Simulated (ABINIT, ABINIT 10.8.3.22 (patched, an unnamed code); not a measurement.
# Ca2H6Os (Fm-3m): bands and cutoff in G0W0 with ABINIT

Aim: raise bands and screening cutoff together for Ca2H6Os (Fm-3m) and follow gap and time.

Main program and level: ABINIT 10.8.3.22 (patched build); PBEsol and many-body steps on it, plane waves.

### 1. Set-up

The structure is cubic, space group Fm-3m (No. 225). Conventional cell: a = 7.230 Å, b = 7.230 Å, c = 7.230 Å, α = 90.00°, β = 90.00°, γ = 90.00°. Nearest to Ca lie 12 H at 2.56 Å. Nearest to H lie 1 Os at 1.71 Å and 4 H at 2.42 Å and 4 Ca at 2.56 Å. Os has 6 H at 1.71 Å nearest. Farther neighbours are not listed.

The cell and positions are those that the Materials Project relaxed with its own functionals (PBE, PBE+U or r2SCAN), kept fixed. Spin-orbit coupling is left out unless a step names it.

### 2. Empty states on the mesh, 2×2×2 mesh, 190 bands

This step: ABINIT 10.8.3.22 (patched build); DFT, PBEsol, plane waves, norm-conserving pseudopotentials.

The sums over transitions need many empty states on a uniform mesh; this step solves for them.

File run.abi:

```
acell 3*1.0 Angstrom
rprim 
  0.000000000000 3.614821300000 3.614821300000
  3.614821300000 0.000000000000 3.614821300000
  3.614821300000 3.614821300000 0.000000000000
ntypat 3
znucl 20 1 76
natom 9
typat 1 1 2 2 2 2 2 2 3
xred 
  0.250000000000 0.250000000000 0.250000000000
  0.750000000000 0.750000000000 0.750000000000
  0.762819760000 0.237180240000 0.237180240000
  0.237180240000 0.762819760000 0.762819760000
  0.237180240000 0.762819760000 0.237180240000
  0.762819760000 0.237180240000 0.762819760000
  0.237180240000 0.237180240000 0.762819760000
  0.762819760000 0.762819760000 0.237180240000
  0.000000000000 0.000000000000 0.000000000000
pp_dirpath "pseudos"
pseudos "Ca.upf, H.upf, Os.upf"
ecut 33
ngkpt 2 2 2
nshiftk 1
shiftk 0 0 0
kptopt 1
chksymbreak 0
iscf -2
irdden 1
istwfk *1
nband 190
nbdbuf 16
tolwfr 1e-09
nstep 60
prtvol 0
indata_prefix "in"
outdata_prefix "out"
tmpdata_prefix "tmp"
```

The run is started by

```
$ abinit run.abi > log
```

Numbers of over 12 decimals in the logs are rounded to 6 here.

The program printed:

```text
.Version 10.8.3.22 of ABINIT. v10.8.2 released Aug 2026.

 Symmetries : space group Fm -3 m (#225); Bravais cF (face-center cubic)
[... echo of the input left out ...]
== DATASET  1 ==================================================================
-   mpi_nproc: 1, omp_nthreads: -1 (-1 if OMP is not activated)

--- !DatasetInfo
iteration_state: {dtset: 1, }
dimensions: {natom: 9, nkpt: 3, mband: 190, nsppol: 1, nspinor: 1, nspden: 1, mpw: 5817, }
cutoff_energies: {ecut:  33.0, pawecutdg:  -1.0, }
[...]
2.69139    2.69139    2.69139    2.72850    2.72850    2.72850    2.73674    2.73674
   2.73674    2.89049    2.89049    2.89050    2.90652    2.90653    2.90653    2.94158
   2.94176    2.94229    2.96615    2.96661    2.97020    2.97800
 prteigrs : prtvol=0 or 1, do not print more k-points.

== END DATASET(S) ==============================================================
================================================================================

 -outvars: echo values of variables after computation  --------
            nband         190
             nkpt           3
          spgroup         225
 [... the other variables as echoed above ...]

 Calculation completed.
```

It took 2.7 min on 1 MPI rank of Intel Xeon Platinum 8559C (Emerald Rapids), shared host; peak memory 0.13 GiB.

Numbers from this step:

| Quantity | Value |
| --- | --- |
| gap | 2.604 eV |
| k of the valence top | 0.5, 0.5, 0 |
| k of the conduction bottom | 0.5, 0.5, 0 |
| least direct gap | 2.604 eV |
| k points computed | 3 |
| lowest point of the top converged band, above the valence top | 69.6299 eV |

On this mesh the gap is 2.604 eV.

The density comes from a self-consistent run that is not shown.

### 3. Screening, 2×2×2 mesh, 40 bands, screening to 62.6 eV

The RPA dielectric matrix is built and inverted for each q.

This step: RPA screening on PBEsol, plane waves, norm-conserving pseudopotentials.

Changes to run.abi since step 2:

```diff
@@ -27,10 +27,11 @@
 chksymbreak 0
-iscf -2
-irdden 1
 istwfk *1
-nband 190
-nbdbuf 16
-tolwfr 1e-09
-nstep 60
-prtvol 0
+occopt 1
+irdwfk 1
+optdriver 3
+nband 40
+ecuteps 2.3
+inclvkb 2
+awtr 1
+symchi 1
 indata_prefix "in"
```

The run is started by

```
$ abinit run.abi > log
```

The program printed:

```text
.Version 10.8.3.22 of ABINIT. v10.8.2 released Aug 2026.

 Symmetries : space group Fm -3 m (#225); Bravais cF (face-center cubic)
[... echo of the input left out ...]
== DATASET  1 ==================================================================
-   mpi_nproc: 1, omp_nthreads: -1 (-1 if OMP is not activated)

--- !DatasetInfo
iteration_state: {dtset: 1, }
dimensions: {natom: 9, nkpt: 3, mband: 40, nsppol: 1, nspinor: 1, nspden: 1, mpw: 5817, }
cutoff_energies: {ecut:  33.0, pawecutdg:  -1.0, }
electrons: {nelect:   4.20000000E+01, charge:   0.00000000E+00, occopt:   1.00000000E+00, tsmear:   1.00000000E-02, }

 SCREENING: Calculation of the susceptibility and dielectric matrices

 Based on a program developped by R.W. Godby, V. Olevano, G. Onida, and L. Reining.
 Incorporated in ABINIT by V. Olevano, G.-M. Rignanese, and M. Torrent.
.Using double precision arithmetic ; gwpc =  8

[... cell and pseudopotentials left out ...]
--------------------------------------------------------------------------------

 ==== K-mesh for the wavefunctions ====
 Number of points in the irreducible wedge :     3
[... list of points left out ...]
 Together with 48 symmetry operations and time-reversal symmetry
 yields     8 points in the full Brillouin Zone.

 ==== Q-mesh for the screening function ====
 Number of points in the irreducible wedge :     3
[... list of points left out ...]
 Together with 48 symmetry operations and time-reversal symmetry
 yields     8 points in the full Brillouin Zone.

 setmesh: FFT mesh size selected  =    32x   32x   32
          total number of points  =        32768

 vcoul_init : cutoff-mode = AUXILIARY_FUNCTION
 q-points for optical limit:   1
     1)      0.000010    0.000020    0.000030

- screening: taking advantage of time-reversal symmetry
- Maximum band index for partially occupied states nbvw = 21
- Remaining bands to be divided among processors   nbcw = 19
- Number of bands treated by each node ~19

 Number of electrons calculated from density =   42.0000; Expected =   42.0000
 average of density, n =  0.065881
 r_s =    1.5360
 omega_plasma =   24.7592 [eV]

 calculating chi0 at frequencies [eV] :
  1    0.000000E+00    0.000000E+00
  2    0.000000E+00    2.475921E+01

--------------------------------------------------------------------------------
  q-point number  1        q = ( 0.000000, 0.000000, 0.000000) [r.l.u.]
--------------------------------------------------------------------------------
[... chi0 elements left out ...]
 For q-point:  0.000010 0.000020 0.000030
  dielectric constant =   4.6848
  dielectric constant without local fields =   5.4915

  Average fulfillment of the sum rule on Im[epsilon] for q-point    1 :     26.27  [%]
[... wings left out ...]
  q-point number  2        q = ( 0.500000, 0.000000, 0.000000) [r.l.u.]
--------------------------------------------------------------------------------
[... chi0 elements left out ...]
  Average fulfillment of the sum rule on Im[epsilon] for q-point    2 :     38.27  [%]

 [... 1 further q-points ...]
```

The job ended after 11 s (1 MPI rank; peak memory 0.28 GiB).

This step gave:

* ε∞ with local fields, on this mesh, along the program's q direction: 4.685
* the same without local fields: 5.492
* plasma frequency: 24.76 eV
* plane waves in the screening matrix: 113

Local fields lower ε∞ by 15 %. On a Γ-centred mesh this coarse the value itself is usually too large, while a short band sum pulls it down.

### 4. 40 bands, 62.6 eV

The self-energy is evaluated for the states that the input lists, and the levels follow from it, in one-shot runs by the linearised quasiparticle equation.

This step: G0W0 on PBEsol, plane waves, norm-conserving pseudopotentials.

Changes to run.abi since step 3:

```diff
@@ -30,8 +30,17 @@
 irdwfk 1
-optdriver 3
+optdriver 4
 nband 40
+gwcalctyp 0
+ecutsigx 33
+symsigma 1
+nkptgw 2
+kptgw 
+  0.5000000000 0.5000000000 0.0000000000
+  0.0000000000 0.0000000000 0.0000000000
+bdgw 
+  20 23
+  19 23
 ecuteps 2.3
-inclvkb 2
-awtr 1
-symchi 1
+irdscr 1
+ppmodel 1
 indata_prefix "in"
```

The run is started by

```
$ abinit run.abi > log
```

The program printed:

```text
.Version 10.8.3.22 of ABINIT. v10.8.2 released Aug 2026.

 Symmetries : space group Fm -3 m (#225); Bravais cF (face-center cubic)
[... echo of the input left out ...]
== DATASET  1 ==================================================================
-   mpi_nproc: 1, omp_nthreads: -1 (-1 if OMP is not activated)

--- !DatasetInfo
iteration_state: {dtset: 1, }
dimensions: {natom: 9, nkpt: 3, mband: 40, nsppol: 1, nspinor: 1, nspden: 1, mpw: 5817, }
cutoff_energies: {ecut:  33.0, pawecutdg:  -1.0, }
electrons: {nelect:   4.20000000E+01, charge:   0.00000000E+00, occopt:   1.00000000E+00, tsmear:   1.00000000E-02, }

 SIGMA: Calculation of the GW corrections

 Based on a program developped by R.W. Godby, V. Olevano, G. Onida, and L. Reining.
 Incorporated in ABINIT by V. Olevano, G.-M. Rignanese, and M. Torrent.
.Using double precision arithmetic ; gwpc =  8

[... cell and pseudopotentials left out ...]
--------------------------------------------------------------------------------

 ==== K-mesh for the wavefunctions ====
 Number of points in the irreducible wedge :     3
[... list of points left out ...]
 Together with 48 symmetry operations and time-reversal symmetry
 yields     8 points in the full Brillouin Zone.

 ==== Q-mesh for screening function ====
 Number of points in the irreducible wedge :     3
[... list of points left out ...]
 Together with 48 symmetry operations and time-reversal symmetry
 yields     8 points in the full Brillouin Zone.

 vcoul_init : cutoff-mode = AUXILIARY_FUNCTION
 q-points for optical limit:   1
     1)      0.000010    0.000020    0.000030
 setmesh: FFT mesh size selected  =    50x   50x   50
          total number of points  =       125000

 Number of electrons calculated from density =   42.0000; Expected =   42.0000
 average of density, n =  0.065881
 r_s =    1.5360
 omega_plasma =   24.7592 [eV]

 === KS Band Gaps ===
  >>>> For spin  1
   Minimum direct gap =   2.6043 [eV], located at k-point      :   0.5000  0.5000  0.0000
   Fundamental gap    =   2.6043 [eV], Top of valence bands at :   0.5000  0.5000  0.0000
                                       Bottom of conduction at :   0.5000  0.5000  0.0000
 SIGMA fundamental parameters:
 PLASMON POLE MODEL  1
 number of plane-waves for SigmaX                 5817
 number of plane-waves for SigmaC and W            113
 number of plane-waves for wavefunctions          5817
 number of bands                                    40
 number of independent spin polarizations            1
 number of spinorial components                      1
 number of k-points in IBZ                           3
 number of q-points in IBZ                           3
 number of symmetry operations                      48
 number of k-points in BZ                            8
 number of q-points in BZ                            8
 number of frequencies for dSigma/dE                 9
 frequency step for dSigma/dE [eV]                0.25
 number of omega for Sigma on real axis              0
 max omega for Sigma on real axis  [eV]           0.00
 zcut for avoiding poles [eV]                     0.10

 EPSILON^-1 parameters (SCR file):
 dimension of the eps^-1 matrix on file            113
 dimension of the eps^-1 matrix used               113
 number of plane-waves for wavefunctions          5817
 number of bands                                    40
 number of q-points in IBZ                           3
 number of frequencies                               2
 number of real frequencies                          1
 number of imag frequencies                          1

 matrix elements of self-energy operator (all in [eV])

 Perturbative Calculation

--- !SelfEnergy_ee
iteration_state: {dtset: 1, }
kpoint     : [   0.500,    0.500,    0.000, ]
spin       : 1
KS_gap     :    2.604
QP_gap     :    3.821
Delta_QP_KS:    1.217
data: !SigmaeeData |
     Band     E0 <VxcDFT>   SigX SigC(E0)      Z dSigC/dE  Sig(E)    E-E0       E
       20   4.616 -17.054 -19.640   3.764   0.796  -0.256 -16.117   0.937   5.554
       21   4.616 -17.054 -19.640   3.764   0.796  -0.256 -16.117   0.937   5.554
       22   7.221 -13.746  -8.661  -2.497   0.832  -0.202 -11.592   2.154   9.375
       23   8.171 -12.329  -6.155  -3.015   0.836  -0.196  -9.686   2.642  10.813

--- !SelfEnergy_ee
iteration_state: {dtset: 1, }
kpoint     : [   0.000,    0.000,    0.000, ]
spin       : 1
KS_gap     :    4.543
QP_gap     :    6.582
Delta_QP_KS:    2.039
data: !SigmaeeData |
     Band     E0 <VxcDFT>   SigX SigC(E0)      Z dSigC/dE  Sig(E)    E-E0       E
       19   4.447 -16.649 -19.388   3.767   0.796  -0.256 -15.831   0.819   5.265
       20   4.447 -16.649 -19.388   3.767   0.796  -0.256 -15.831   0.819   5.265
       21   4.447 -16.649 -19.388   3.767   0.796  -0.256 -15.831   0.819   5.265
       22   8.990 -14.735  -8.063  -3.198   0.822  -0.216 -11.878   2.857  11.847
       23   8.990 -14.735  -8.063  -3.198   0.822  -0.216 -11.878   2.857  11.847

== END DATASET(S) ==============================================================
================================================================================

 -outvars: echo values of variables after computation  --------
           etotal      0.0000000000E+00
            nband          40
             nkpt           3
          spgroup         225
 [... the other variables as echoed above ...]

 Calculation completed.
```

It took 7.9 s on 1 MPI rank; peak memory 0.27 GiB.

Numbers from this step:

* G0W0 gap on the points computed: 3.821 eV
* starting gap on the mesh: 2.604 eV
* k of the valence top: 0.5, 0.5, 0
* k of the conduction bottom: 0.5, 0.5, 0
* Z at the valence top: 0.796
* Z at the conduction bottom: 0.832
* least direct G0W0 gap on the computed points: 3.821 eV

The gap on the mesh goes from 2.60 eV to 3.82 eV, a correction of +1.22 eV.

### 5. Screening, 2×2×2 mesh, 83 bands, screening to 114.3 eV

This step: RPA screening on PBEsol, plane waves, norm-conserving pseudopotentials.

Changes to run.abi since step 4:

```diff
@@ -30,17 +30,8 @@
 irdwfk 1
-optdriver 4
-nband 40
-gwcalctyp 0
-ecutsigx 33
-symsigma 1
-nkptgw 2
-kptgw 
-  0.5000000000 0.5000000000 0.0000000000
-  0.0000000000 0.0000000000 0.0000000000
-bdgw 
-  20 23
-  19 23
-ecuteps 2.3
-irdscr 1
-ppmodel 1
+optdriver 3
+nband 83
+ecuteps 4.2
+inclvkb 2
+awtr 1
+symchi 1
 indata_prefix "in"
```

The run is started by

```
$ abinit run.abi > log
```

The program printed:

```text
.Version 10.8.3.22 of ABINIT. v10.8.2 released Aug 2026.

 Symmetries : space group Fm -3 m (#225); Bravais cF (face-center cubic)
[... echo of the input left out ...]
== DATASET  1 ==================================================================
-   mpi_nproc: 1, omp_nthreads: -1 (-1 if OMP is not activated)

--- !DatasetInfo
iteration_state: {dtset: 1, }
dimensions: {natom: 9, nkpt: 3, mband: 83, nsppol: 1, nspinor: 1, nspden: 1, mpw: 5817, }
cutoff_energies: {ecut:  33.0, pawecutdg:  -1.0, }
electrons: {nelect:   4.20000000E+01, charge:   0.00000000E+00, occopt:   1.00000000E+00, tsmear:   1.00000000E-02, }

 SCREENING: Calculation of the susceptibility and dielectric matrices

 Based on a program developped by R.W. Godby, V. Olevano, G. Onida, and L. Reining.
 Incorporated in ABINIT by V. Olevano, G.-M. Rignanese, and M. Torrent.
.Using double precision arithmetic ; gwpc =  8

[... cell and pseudopotentials left out ...]
--------------------------------------------------------------------------------

 ==== K-mesh for the wavefunctions ====
 Number of points in the irreducible wedge :     3
[... list of points left out ...]
 Together with 48 symmetry operations and time-reversal symmetry
 yields     8 points in the full Brillouin Zone.

 ==== Q-mesh for the screening function ====
 Number of points in the irreducible wedge :     3
[... list of points left out ...]
 Together with 48 symmetry operations and time-reversal symmetry
 yields     8 points in the full Brillouin Zone.

 setmesh: FFT mesh size selected  =    36x   36x   36
          total number of points  =        46656

 vcoul_init : cutoff-mode = AUXILIARY_FUNCTION
 q-points for optical limit:   1
     1)      0.000010    0.000020    0.000030

- screening: taking advantage of time-reversal symmetry
- Maximum band index for partially occupied states nbvw = 21
- Remaining bands to be divided among processors   nbcw = 62
- Number of bands treated by each node ~62

 Number of electrons calculated from density =   42.0000; Expected =   42.0000
 average of density, n =  0.065881
 r_s =    1.5360
 omega_plasma =   24.7592 [eV]

 calculating chi0 at frequencies [eV] :
  1    0.000000E+00    0.000000E+00
  2    0.000000E+00    2.475921E+01

--------------------------------------------------------------------------------
  q-point number  1        q = ( 0.000000, 0.000000, 0.000000) [r.l.u.]
--------------------------------------------------------------------------------
[... chi0 elements left out ...]
 For q-point:  0.000010 0.000020 0.000030
  dielectric constant =   4.7287
  dielectric constant without local fields =   5.7233

  Average fulfillment of the sum rule on Im[epsilon] for q-point    1 :     53.43  [%]
[... wings left out ...]
  q-point number  2        q = ( 0.500000, 0.000000, 0.000000) [r.l.u.]
--------------------------------------------------------------------------------
[... chi0 elements left out ...]
  Average fulfillment of the sum rule on Im[epsilon] for q-point    2 :     61.84  [%]

 [... 1 further q-points ...]
```

Elapsed: 32 s, on 1 MPI rank; peak memory 0.39 GiB.

Numbers from this step:

- ε∞ with local fields, on this mesh, along the program's q direction: 4.729
- the same without local fields: 5.723
- plasma frequency: 24.76 eV
- plane waves in the screening matrix: 259

(Part 1 of 2 ends here.)

[Paths, hosts, dates, memory and timing lines, banners, echoed tables and standing remarks are left out of the program output.]

[Logs are printed without paths, hosts, clocks, repeated set-up lines and the standing remarks that a program may print on its own settings, such as how far it seeks lower states.]

[Runs of the session that timed out or met a known fault of the program may be left out.]

[Hosts, paths, dates, database ids (printed as entryN), source tags and the programs' standing remarks are cut or masked in the printed files.]

[G0W0 gaps are taken among the corrected bands and points alone; a level outside them can change the order at an edge.]

[Where the unnamed code stands beside ABINIT at settings called matched, ABINIT's density can come from a denser mesh and the files from another edition; pairs whose starting gaps differed by over 0.03 eV were left out, so agreement reads better than it is.]
